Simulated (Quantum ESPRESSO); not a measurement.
# MgB2 (P6/mmm): coupling and resistivity with EPW

How strongly do phonons scatter the electrons of MgB2 (P6/mmm), and how dense must the meshes be?

Calculated with Quantum ESPRESSO 7.5; DFT LDA, scalar-relativistic, plane waves, PseudoDojo 0.4.1 norm-conserving pseudopotentials.

**Measured values to reproduce.**

For MgB2 (Mg11B2 powder reacted from 11B and Mg at 850 C under 50 bar argon), “Identification and Characterization of Two Energy Gaps in Superconducting MgB2 by Specific-Heat Measurements” (2001, arxiv:cond-mat/0107072) gives, by low-temperature specific heat in magnetic fields to 9 T: Sommerfeld coefficient γ (normal-state electronic coefficient per mol formula unit …) 2.6 ± 0.1 mJ/(mol K²); superconducting transition temperature (Tc from entropy-conserving construction, zero field, 11B isotope) 38.7 K.

Report form: the programs' logs are mostly left out.

### Step 1. The structure

The structure is hexagonal, space group P6/mmm (No. 191). The conventional cell has a = 3.085 Å, b = 3.085 Å, c = 3.523 Å, α = 90.00°, β = 90.00°, γ = 120.00°. Mg has 12 B at 2.51 Å nearest. B has 3 B at 1.78 Å and 6 Mg at 2.51 Å nearest. Farther neighbours are not listed.

Structure file:

```cif
data_structure
_symmetry_space_group_name_H-M 'P 1'
_symmetry_Int_Tables_number 1
_cell_length_a 3.0850
_cell_length_b 3.0850
_cell_length_c 3.5230
_cell_angle_alpha 90.000
_cell_angle_beta 90.000
_cell_angle_gamma 120.000
_cell_volume 29.04
loop_
_atom_site_label
_atom_site_type_symbol
_atom_site_fract_x
_atom_site_fract_y
_atom_site_fract_z
_atom_site_occupancy
Mg1 Mg 0.00000 0.00000 0.00000 1
B2 B 0.33333 0.66667 0.50000 1
B3 B 0.66667 0.33333 0.50000 1
```

### Step 2. Relaxation

The cell is relaxed under the functional used for all that follows.

Contents of relax.in:

```
&control
   calculation = 'vc-relax'
   prefix = 'x'
   outdir = './tmp'
   pseudo_dir = './pseudo'
   tprnfor = .true.
   tstress = .true.
   etot_conv_thr = 1.0d-05
   forc_conv_thr = 4.0d-04
/
&system
   ibrav = 0
   nat = 3
   ntyp = 2
   ecutwfc = 84.0
   occupations = 'smearing'
   smearing = 'mv'
   degauss = 0.02
/
&electrons
   conv_thr = 1.0d-11
/
&ions
/
&cell
   press_conv_thr = 0.4
/
ATOMIC_SPECIES
 Mg     24.3050  Mg.upf
 B      10.8100  B.upf
CELL_PARAMETERS angstrom
     3.085000000    0.000000000    0.000000000
    -1.542500000    2.671688371    0.000000000
     0.000000000    0.000000000    3.523000000
ATOMIC_POSITIONS crystal
 Mg     0.000000000   0.000000000   0.000000000
 B      0.333333333   0.666666667   0.500000000
 B      0.666666667   0.333333333   0.500000000
K_POINTS automatic
 9 9 6 0 0 0
```

Command:

```bash
$ OMP_NUM_THREADS=1 mpirun -n 8 pw.x -nk 8 -in relax.in > relax.out
```

Wall time 12 s (8 MPI ranks of Arm Neoverse V2, shared host).

This step gave:

```
free energy     : -1774.4983 eV
pressure        : -0.01967 GPa
volume per atom : 9.217 Å³/atom
```

The volume ends at 9.217 Å³ an atom, -4.8 % from the start.

### Step 3. Ground state

Linear response needs a tightly converged ground state.

Contents of scf.in:

```
&control
   calculation = 'scf'
   prefix = 'x'
   outdir = './tmp'
   pseudo_dir = './pseudo'
   tprnfor = .true.
   tstress = .true.
/
&system
   ibrav = 0
   nat = 3
   ntyp = 2
   ecutwfc = 84.0
   occupations = 'smearing'
   smearing = 'mv'
   degauss = 0.02
/
&electrons
   conv_thr = 1.0d-12
/
ATOMIC_SPECIES
 Mg     24.3050  Mg.upf
 B      10.8100  B.upf
CELL_PARAMETERS angstrom
     3.034477600    0.000000000    0.000000000
    -1.517238800    2.627934700    0.000000000
     0.000000000    0.000000000    3.467507100
ATOMIC_POSITIONS crystal
 Mg     0.000000000   0.000000000   0.000000000
 B      0.333333300   0.666666700   0.500000000
 B      0.666666700   0.333333300   0.500000000
K_POINTS automatic
 9 9 6 0 0 0
```

Command:

```bash
$ OMP_NUM_THREADS=1 mpirun -n 8 pw.x -nk 8 -in scf.in > scf.out
```

It took 2.9 s on 8 MPI ranks.

This step gave:

```
Fermi energy : 9.438 eV
```

The Fermi level lies at 9.438 eV and the pressure is -0.020 GPa.

### Step 4. Phonons on the coarse mesh

ph.x gives the dynamical matrices and the changes of the potential on a coarse q mesh, which EPW interpolates.

Contents of ph.in:

```
phonons
&inputph
   prefix = 'x'
   outdir = './tmp'
   tr2_ph = 1.0d-14
   fildyn = 'x.dyn'
   fildvscf = 'dvscf'
   ldisp = .true.
   nq1 = 3
   nq2 = 3
   nq3 = 2
   alpha_mix(1) = 0.5
   amass(1) = 24.305
   amass(2) = 10.81
/
```

Command:

```bash
$ OMP_NUM_THREADS=1 mpirun -n 8 ph.x -nk 8 -in ph.in > ph.out
```

Elapsed: 7.1 min, on 8 MPI ranks; 57 min of CPU time.

Numbers from this step:

```yaml
lowest_frequency_off_the_zone_centre: 226.1 cm⁻¹
largest_magnitude_of_the_acoustic_modes_at_the_zone_centre_before_the_sum_rule: 13.45 cm⁻¹
```

Frequencies at the irreducible wavevectors:

| q1 | q2 | q3 | star | mode 1 (cm⁻¹) | mode 2 (cm⁻¹) | mode 3 (cm⁻¹) | mode 4 (cm⁻¹) | mode 5 (cm⁻¹) | mode 6 (cm⁻¹) | mode 7 (cm⁻¹) | mode 8 (cm⁻¹) | mode 9 (cm⁻¹) |
| --- | --- | --- | --- | --- | --- | --- | --- | --- | --- | --- | --- | --- |
| 0 | 0 | 0 | 1 | 9.5 | 9.5 | 13.4 | 344.4 | 344.4 | 415.6 | 426.8 | 426.8 | 704.5 |
| 0 | 0 | 0.5 | 1 | 230.4 | 230.4 | 233.9 | 233.9 | 270.3 | 270.3 | 325.6 | 396.9 | 653.5 |
| 0 | 0.3333 | 0 | 6 | 226.1 | 241.1 | 316.9 | 380.9 | 442.4 | 616.6 | 629.5 | 751.1 | 789.4 |
| 0 | 0.3333 | 0.5 | 6 | 259.4 | 284.3 | 292.1 | 435 | 447 | 610.8 | 628.7 | 781.4 | 812.2 |
| 0.3333 | 0.3333 | 0 | 2 | 279.5 | 303.4 | 303.4 | 449.3 | 449.3 | 660.1 | 729.1 | 729.1 | 803.8 |
| 0.3333 | 0.3333 | 0.5 | 2 | 284.8 | 308.7 | 308.7 | 494.1 | 494.1 | 663.8 | 727.8 | 727.8 | 771.6 |

The lowest mode off the zone centre lies at 226 cm⁻¹ and the highest of all solved modes at 812 cm⁻¹, so the solved wavevectors are stable. The acoustic modes at the centre lie within 13 cm⁻¹ of zero before the sum rule is imposed.

### Step 5. Bands for the check

Bands on a path serve later as the test of the Wannier interpolation; inside the frozen window, points that lie on the coarse mesh match by construction, and those between them test it.

Contents of bands.in:

```
&control
   calculation = 'bands'
   prefix = 'x'
   outdir = './tmp'
   pseudo_dir = './pseudo'
   verbosity = 'high'
/
&system
   ibrav = 0
   nat = 3
   ntyp = 2
   ecutwfc = 84.0
   occupations = 'smearing'
   smearing = 'mv'
   degauss = 0.02
   nbnd = 42
/
&electrons
   conv_thr = 1.0d-10
/
ATOMIC_SPECIES
 Mg     24.3050  Mg.upf
 B      10.8100  B.upf
CELL_PARAMETERS angstrom
     3.034477600    0.000000000    0.000000000
    -1.517238800    2.627934700    0.000000000
     0.000000000    0.000000000    3.467507100
ATOMIC_POSITIONS crystal
 Mg     0.000000000   0.000000000   0.000000000
 B      0.333333300   0.666666700   0.500000000
 B      0.666666700   0.333333300   0.500000000
K_POINTS crystal
47
 0.00000000 0.00000000 0.00000000 0.02127660
 0.05000000 0.00000000 0.00000000 0.02127660
 0.10000000 0.00000000 0.00000000 0.02127660
 0.15000000 0.00000000 0.00000000 0.02127660
[the list of k-points goes on]
```

Command:

```bash
$ OMP_NUM_THREADS=1 mpirun -n 8 pw.x -nk 8 -in bands.in > bands.out
```

It took 6.8 s on 8 MPI ranks; 54 s of CPU time.

### Step 6. States on the coarse mesh

Wannier functions need the states on a full uniform k mesh, and the couplings need it to be a multiple of the q mesh.

Contents of nscf.in:

```
&control
   calculation = 'nscf'
   prefix = 'x'
   outdir = './tmp'
   pseudo_dir = './pseudo'
   verbosity = 'high'
/
&system
   ibrav = 0
   nat = 3
   ntyp = 2
   ecutwfc = 84.0
   occupations = 'smearing'
   smearing = 'mv'
   degauss = 0.02
   nbnd = 42
/
&electrons
   conv_thr = 1.0d-11
/
ATOMIC_SPECIES
 Mg     24.3050  Mg.upf
 B      10.8100  B.upf
CELL_PARAMETERS angstrom
     3.034477600    0.000000000    0.000000000
    -1.517238800    2.627934700    0.000000000
     0.000000000    0.000000000    3.467507100
ATOMIC_POSITIONS crystal
 Mg     0.000000000   0.000000000   0.000000000
 B      0.333333300   0.666666700   0.500000000
 B      0.666666700   0.333333300   0.500000000
K_POINTS crystal
486
 0.00000000 0.00000000 0.00000000 0.00205761
 0.00000000 0.00000000 0.16666667 0.00205761
 0.00000000 0.00000000 0.33333333 0.00205761
 0.00000000 0.00000000 0.50000000 0.00205761
[the list of k-points goes on]
```

Command:

```bash
$ OMP_NUM_THREADS=1 mpirun -n 8 pw.x -nk 8 -in nscf.in > nscf.out
```

It took 63 s on 8 MPI ranks; 8.4 min of CPU time.

### Step 7. Wannier functions and couplings

Projections Mg s, p and B s, p start 12 Wannier functions; states up to 5.0 eV over the Fermi level are frozen. Hamiltonian, force constants and couplings go to real space.

Contents of epw1.in:

```
--
&inputepw
   prefix = 'x'
   outdir = './tmp'
   dvscf_dir = './save'
   elph = .true.
   etf_mem = 1
   nbndsub = 12
   bands_skipped = 'exclude_bands = 1-4'
   use_ws = .true.
   vme = 'wannier'
   asr_typ = 'crystal'
   nk1 = 9
   nk2 = 9
   nk3 = 6
   nq1 = 3
   nq2 = 3
   nq3 = 2
   amass(1) = 24.305
   amass(2) = 10.81
   epwwrite = .true.
   epwread = .false.
   wannierize = .true.
   num_iter = 300
   dis_win_max = 49.44
   dis_froz_max = 14.438
   proj(1) = 'Mg:s;p'
   proj(2) = 'B:s;p'
   wdata(1) = 'dis_num_iter = 600'
   wdata(2) = 'guiding_centres = .true.'
   wdata(3) = 'num_print_cycles = 50'
   wdata(4) = 'dis_mix_ratio = 0.7'
   band_plot = .true.
   filkf = 'path.dat'
   filqf = 'path.dat'
   fsthick = 100.0
   efermi_read = .true.
   fermi_energy = 9.438
/
```

Command:

```bash
$ OMP_NUM_THREADS=1 mpirun -n 8 epw.x -nk 8 -in epw1.in > epw1.out
```

Wall time 8.4 min (8 MPI ranks).

This step gave:

* r.m.s. error of the interpolated bands from 2 eV under to 1 eV over the Fermi level: 3.2 meV
* largest error in that range: 10.5 meV
* lowest interpolated frequency on the path: 0 cm⁻¹

Electronic bands along the path, in eV, zero at the Fermi level; # counts the bands kept:

| point | #1 | #2 | #3 | #4 | #5 | #6 | #7 |
| --- | --- | --- | --- | --- | --- | --- | --- |
| Γ | -12.54 | -2.97 | 0.44 | 0.44 | 1.84 | 6.55 | 6.55 |
| halfway | -11.43 | -3.33 | -1.90 | -1.18 | 2.80 | 5.74 | 7.09 |
| M | -8.49 | -7.92 | -2.19 | 0.27 | 3.22 | 4.13 | 5.60 |
| halfway | -8.17 | -7.59 | -3.92 | 0.68 | 3.00 | 5.80 | 5.81 |
| K | -7.21 | -7.21 | -6.01 | 1.90 | 1.90 | 6.42 | 6.42 |
| halfway | -11.06 | -3.50 | -2.55 | -1.55 | 3.27 | 6.45 | 7.41 |
| Γ | -12.54 | -2.97 | 0.44 | 0.44 | 1.84 | 6.55 | 6.55 |
| halfway | -12.00 | -5.61 | 0.62 | 0.62 | 5.74 | 6.71 | 6.71 |
| A | -11.15 | -7.60 | 0.83 | 0.83 | 6.89 | 6.89 | 8.24 |
| halfway | -10.16 | -6.33 | -2.66 | -0.86 | 3.35 | 6.61 | 10.24 |
| L | -7.46 | -6.97 | -3.60 | -1.89 | -1.28 | 6.17 | 9.10 |

The same for Wannier interpolation:

| point | #1 | #2 | #3 | #4 | #5 | #6 | #7 |
| --- | --- | --- | --- | --- | --- | --- | --- |
| Γ | -12.54 | -2.97 | 0.44 | 0.44 | 1.84 | 7.30 | 7.30 |
| M | -8.49 | -7.92 | -2.18 | 0.26 | 3.22 | 4.14 | 5.79 |
| K | -7.21 | -7.21 | -6.01 | 1.90 | 1.90 | 7.72 | 7.72 |
| Γ | -12.54 | -2.97 | 0.44 | 0.44 | 1.84 | 7.30 | 7.30 |
| A | -11.15 | -7.60 | 0.83 | 0.83 | 8.25 | 8.84 | 8.84 |
| L | -7.46 | -6.96 | -3.60 | -1.89 | -1.28 | 7.62 | 9.68 |

Phonon branches along the path, in cm⁻¹:

| point | branch 1 | branch 2 | branch 3 | branch 4 | branch 5 | branch 6 | branch 7 | branch 8 | branch 9 |
| --- | --- | --- | --- | --- | --- | --- | --- | --- | --- |
| Γ | 0 | 0 | 0 | 344 | 344 | 416 | 427 | 427 | 704 |
| halfway | 172 | 206 | 283 | 385 | 394 | 511 | 671 | 683 | 717 |
| M | 262 | 273 | 340 | 428 | 507 | 536 | 758 | 792 | 802 |
| halfway | 275 | 275 | 327 | 419 | 512 | 566 | 746 | 776 | 800 |
| K | 279 | 303 | 303 | 449 | 449 | 660 | 729 | 729 | 804 |
| halfway | 195 | 226 | 298 | 378 | 437 | 540 | 653 | 725 | 750 |
| Γ | 0 | 0 | 0 | 344 | 344 | 416 | 427 | 427 | 704 |
| halfway | 121 | 121 | 215 | 314 | 314 | 358 | 358 | 414 | 680 |
| A | 231 | 231 | 233 | 233 | 271 | 271 | 325 | 397 | 654 |
| halfway | 251 | 261 | 294 | 364 | 427 | 518 | 638 | 696 | 724 |
| L | 266 | 288 | 316 | 495 | 518 | 545 | 782 | 816 | 822 |

Near the Fermi level the interpolated bands miss those of pw.x by 3 meV r.m.s. and 10 meV at most, each level matched to the nearest interpolated one; the r.m.s. value is under the 60 meV set for going on.

### Step 8. Coupling and Tc: fine k 16×16×12, q 8×8×6, width 0.15 eV, window 0.61 eV

The couplings are interpolated to a fine mesh near the Fermi level; their sum gives α²F and λ, and the linearised gap equation gives Tc.

Contents of a2f-1.in:

```
--
&inputepw
   prefix = 'x'
   outdir = './tmp'
   dvscf_dir = './save'
   elph = .true.
   etf_mem = 1
   nbndsub = 12
   bands_skipped = 'exclude_bands = 1-4'
   use_ws = .true.
   vme = 'wannier'
   asr_typ = 'crystal'
   nk1 = 9
   nk2 = 9
   nk3 = 6
   nq1 = 3
   nq2 = 3
   nq3 = 2
   amass(1) = 24.305
   amass(2) = 10.81
   epwwrite = .false.
   epwread = .true.
   wannierize = .false.
   nkf1 = 16
   nkf2 = 16
   nkf3 = 12
   nqf1 = 8
   nqf2 = 8
   nqf3 = 6
   mp_mesh_k = .true.
   ephwrite = .true.
   eliashberg = .true.
   liso = .true.
   limag = .true.
   tc_linear = .true.
   tc_linear_solver = 'lapack'
   fsthick = 0.61
   degaussw = 0.15
   degaussq = 0.5
   nqstep = 500
   muc = 0.13
   wscut = 0.3
   nsiter = 500
   nstemp = 7
   temps = 0.5 1.0 2.0 4.0 8.0 16.0 32.0
/
```

Command:

```bash
$ OMP_NUM_THREADS=1 mpirun -n 8 epw.x -nk 8 -in a2f-1.in > a2f-1.out
```

Elapsed: 63 s, on 8 MPI ranks; 8.4 min of CPU time.

Numbers from this step:

| Item | Value |
| --- | --- |
| coupling constant λ | 0.8041 |
| log mean phonon energy ħω_log | 54.66 meV |
| density of states at the Fermi level | 0.3575 states/eV a spin and cell |
| Fermi level on the fine mesh | 9.477 eV |

The a2F by phonon energy; read off at these points:

phonon energy (meV), a2F and a bar:
```
      0.2       0.00 
      2.9       0.00 
      6.6       0.00 
      9.3       0.00 
     12.0       0.00 
     15.6       0.00 
     18.4       0.02 
     21.1       0.00 
     24.7       0.04 #
     27.4       0.03 #
     31.1       0.02 
     33.8       0.43 #######
     36.5       0.13 ##
     39.2       1.00 #################
     40.1       0.09 ##
     42.9       0.04 #
     45.6       0.06 #
     48.3       1.12 ####################
     49.2       0.36 ######
     51.9       0.54 #########
     52.8       0.91 ################
     54.7       0.40 #######
     58.3       0.28 #####
     60.1       0.86 ###############
     61.0       0.69 ############
     63.7       0.46 ########
     67.4       0.75 #############
     70.1       0.01 
     72.8       0.05 #
     76.4       0.07 #
     79.2       0.22 ####
     80.1       1.73 ##############################
     81.9       0.30 #####
     85.5       0.20 ###
     88.2       0.31 #####
     91.8       0.05 #
     94.6       0.18 ###
     97.3       0.35 ######
    100.9       0.14 ##
    103.6       0.00 
    106.4       0.00 
    110.0       0.00 
    112.7       0.00
```

λ = 0.804 and ħω_log = 54.7 meV. The eigenvalue passes 1 near 30 K.

### Step 9. Resistivity: fine k 20×20×14, q 10×10×7, adaptive width, window 0.32 eV

The Boltzmann equation is solved by iteration on a fine mesh; only states within the window around the Fermi level enter.

Contents of bte-1.in:

```
--
&inputepw
   prefix = 'x'
   outdir = './tmp'
   dvscf_dir = './save'
   elph = .true.
   etf_mem = 1
   nbndsub = 12
   bands_skipped = 'exclude_bands = 1-4'
   use_ws = .true.
   vme = 'wannier'
   asr_typ = 'crystal'
   nk1 = 9
   nk2 = 9
   nk3 = 6
   nq1 = 3
   nq2 = 3
   nq3 = 2
   amass(1) = 24.305
   amass(2) = 10.81
   epwwrite = .false.
   epwread = .true.
   wannierize = .false.
   nkf1 = 20
   nkf2 = 20
   nkf3 = 14
   nqf1 = 10
   nqf2 = 10
   nqf3 = 7
   mp_mesh_k = .true.
   scattering = .true.
   iterative_bte = .true.
   epmatkqread = .false.
   assume_metal = .true.
   int_mob = .false.
   carrier = .false.
   ngaussw = -99
   mob_maxiter = 200
   broyden_beta = 0.7
   fsthick = 0.32
   degaussw = 0.0
   nstemp = 6
   temps = 150 200 273 300 400 500
   restart = .false.
   selecqread = .false.
/
```

Command:

```bash
$ OMP_NUM_THREADS=1 mpirun -n 8 epw.x -nk 8 -in bte-1.in > bte-1.out
```

Run time: 70 s. Hardware: 8 MPI ranks.

This step gave:

```yaml
iterations: 29
resistivity_at_300_k: 11.47 μΩ cm
```

Resistivity, by row:

| T (K) | rho_xx (μΩ cm) | rho_yy | rho_zz | relaxation-time approximation, mean of the axes (μΩ cm) |
| --- | --- | --- | --- | --- |
| 150 | 10.67 | 10.67 | 9.848 | 10.46 |
| 200 | 10.7 | 10.7 | 9.748 | 10.46 |
| 273 | 11.3 | 11.3 | 10.69 | 11.21 |
| 300 | 11.63 | 11.63 | 11.16 | 11.6 |
| 400 | 13.32 | 13.32 | 13.25 | 13.46 |
| 500 | 15.68 | 15.68 | 15.7 | 15.89 |

ρ(300 K) = 11.5 μΩ cm, mean of the axes; the relaxation-time start gave 11.6. One mesh does not show convergence. The largest adaptive width printed is 0.78 eV, against a window of 0.32 eV outside which no state is counted.

### Step 10. Coupling and Tc, input with a fault, fine q mesh 10×10×8, fine mesh 10×10×8

Another input is tried.

Contents of bad.in:

```
--
&inputepw
   prefix = 'x'
   outdir = './tmp'
   dvscf_dir = './save'
   elph = .true.
   etf_mem = 1
   nbndsub = 12
   bands_skipped = 'exclude_bands = 1-4'
   use_ws = .true.
   vme = 'wannier'
   asr_typ = 'crystal'
   nk1 = 9
   nk2 = 9
   nk3 = 6
   nq1 = 3
   nq2 = 3
   nq3 = 2
   amass(1) = 24.305
   amass(2) = 10.81
   epwwrite = .false.
   epwread = .true.
   wannierize = .false.
   nkf1 = 10
   nkf2 = 10
   nkf3 = 8
   nqf1 = 10
   nqf2 = 10
   nqf3 = 8
   mp_mesh_k = .true.
   ephwrite = .true.
   eliashberg = .true.
   liso = .true.
   limag = .true.
   tc_linear = .true.
   tc_linear_solver = 'lapack'
   fsthick = 0.4
   degaussw = 0.01
   degaussq = 0.5
   nqstep = 500
   muc = 0.13
   wscut = 0.3
   nsiter = 500
   nstemp = 7
   temps = 0.5 1.0 2.0 4.0 8.0 16.0 32.0
/
```

Command:

```bash
$ OMP_NUM_THREADS=1 mpirun -n 8 epw.x -nk 8 -in bad.in > bad.out
```

Run time: 80 s. Hardware: 8 MPI ranks.

This step gave:

```yaml
coupling_constant_lambda: 3.864
log_mean_phonon_energy_omega_log: 56.82 meV
density_of_states_at_the_fermi_level: 0.7953 states/eV a spin and cell
fermi_level_on_the_fine_mesh: 9.518 eV
```

This input has a delta width far below the mesh spacing, and its λ = 3.86 is no result.

### Step 11. Resistivity: fine k 26×26×20, q 13×13×10, adaptive width, window 0.32 eV

At these temperatures only states within a few k_B T of the Fermi level carry current, so the mesh must be dense; it is refined.

Contents of bte-2.in:

```
--
&inputepw
   prefix = 'x'
   outdir = './tmp'
   dvscf_dir = './save'
   elph = .true.
   etf_mem = 1
   nbndsub = 12
   bands_skipped = 'exclude_bands = 1-4'
   use_ws = .true.
   vme = 'wannier'
   asr_typ = 'crystal'
   nk1 = 9
   nk2 = 9
   nk3 = 6
   nq1 = 3
   nq2 = 3
   nq3 = 2
   amass(1) = 24.305
   amass(2) = 10.81
   epwwrite = .false.
   epwread = .true.
   wannierize = .false.
   nkf1 = 26
   nkf2 = 26
   nkf3 = 20
   nqf1 = 13
   nqf2 = 13
   nqf3 = 10
   mp_mesh_k = .true.
   scattering = .true.
   iterative_bte = .true.
   epmatkqread = .false.
   assume_metal = .true.
   int_mob = .false.
   carrier = .false.
   ngaussw = -99
   mob_maxiter = 200
   broyden_beta = 0.7
   fsthick = 0.32
   degaussw = 0.0
   nstemp = 6
   temps = 150 200 273 300 400 500
   restart = .false.
   selecqread = .false.
/
```

Command:

```bash
$ OMP_NUM_THREADS=1 mpirun -n 8 epw.x -nk 8 -in bte-2.in > bte-2.out
```

Run time: 3.6 min. Hardware: 8 MPI ranks; 28 min of CPU time.

This step gave:

- resistivity at 300 K: 14.15 μΩ cm

Resistivity, by row:

| T (K) | rho_xx (μΩ cm) | rho_yy | rho_zz | relaxation-time approximation, mean of the axes (μΩ cm) |
| --- | --- | --- | --- | --- |
| 150 | 10.79 | 10.79 | 14.41 | 12.08 |
| 200 | 11.4 | 11.4 | 14.99 | 12.72 |
| 273 | 12.76 | 12.76 | 15.43 | 13.82 |
| 300 | 13.39 | 13.39 | 15.68 | 14.33 |
| 400 | 16.07 | 16.07 | 17.15 | 16.65 |
| 500 | 19.02 | 19.02 | 19.23 | 19.35 |

ρ(300 K) = 14.2 μΩ cm, mean of the axes, against 11.5 before (+23 %); the relaxation-time start gave 14.3. The largest adaptive width printed is 0.55 eV, against a window of 0.32 eV outside which no state is counted.

### Step 12. Resistivity: fine k 32×32×24, q 16×16×12, adaptive width, window 0.32 eV

bte-3.in, as its differences from bte-2.in of step 11:

```diff
@@ -23,8 +23,8 @@
    wannierize = .false.
-   nkf1 = 26
-   nkf2 = 26
-   nkf3 = 20
-   nqf1 = 13
-   nqf2 = 13
-   nqf3 = 10
+   nkf1 = 32
+   nkf2 = 32
+   nkf3 = 24
+   nqf1 = 16
+   nqf2 = 16
+   nqf3 = 12
    mp_mesh_k = .true.
```

Command:

```bash
$ OMP_NUM_THREADS=1 mpirun -n 8 epw.x -nk 8 -in bte-3.in > bte-3.out
```

The job ended after 7.5 min (8 MPI ranks; 60 min of CPU time).

This step gave:

```
iterations           : 17
resistivity at 300 K : 11.37 μΩ cm
```

Resistivity, by row:

| T (K) | rho_xx (μΩ cm) | rho_yy | rho_zz | relaxation-time approximation, mean of the axes (μΩ cm) |
| --- | --- | --- | --- | --- |
| 150 | 8.609 | 8.609 | 8.042 | 8.24 |
| 200 | 9.383 | 9.383 | 8.639 | 8.981 |
| 273 | 11.05 | 11.05 | 9.922 | 10.57 |
| 300 | 11.79 | 11.79 | 10.53 | 11.28 |
| 400 | 14.91 | 14.91 | 13.26 | 14.34 |
| 500 | 18.4 | 18.4 | 16.49 | 17.81 |

ρ(300 K) = 11.4 μΩ cm, mean of the axes, against 14.2 before (-20 %); the relaxation-time start gave 11.3. The largest adaptive width printed is 0.46 eV, against a window of 0.32 eV outside which no state is counted.

(Part 1 of 2 ends here.)

[The logs of pw.x and epw.x are selected lines.]

[Logs are printed without paths, hosts, clocks, repeated set-up lines and the standing remarks that a program may print on its own settings, such as how far it seeks lower states.]

[Hosts, paths, dates, database ids (printed as entryN), source tags and the programs' standing remarks are cut or masked in the printed files.]
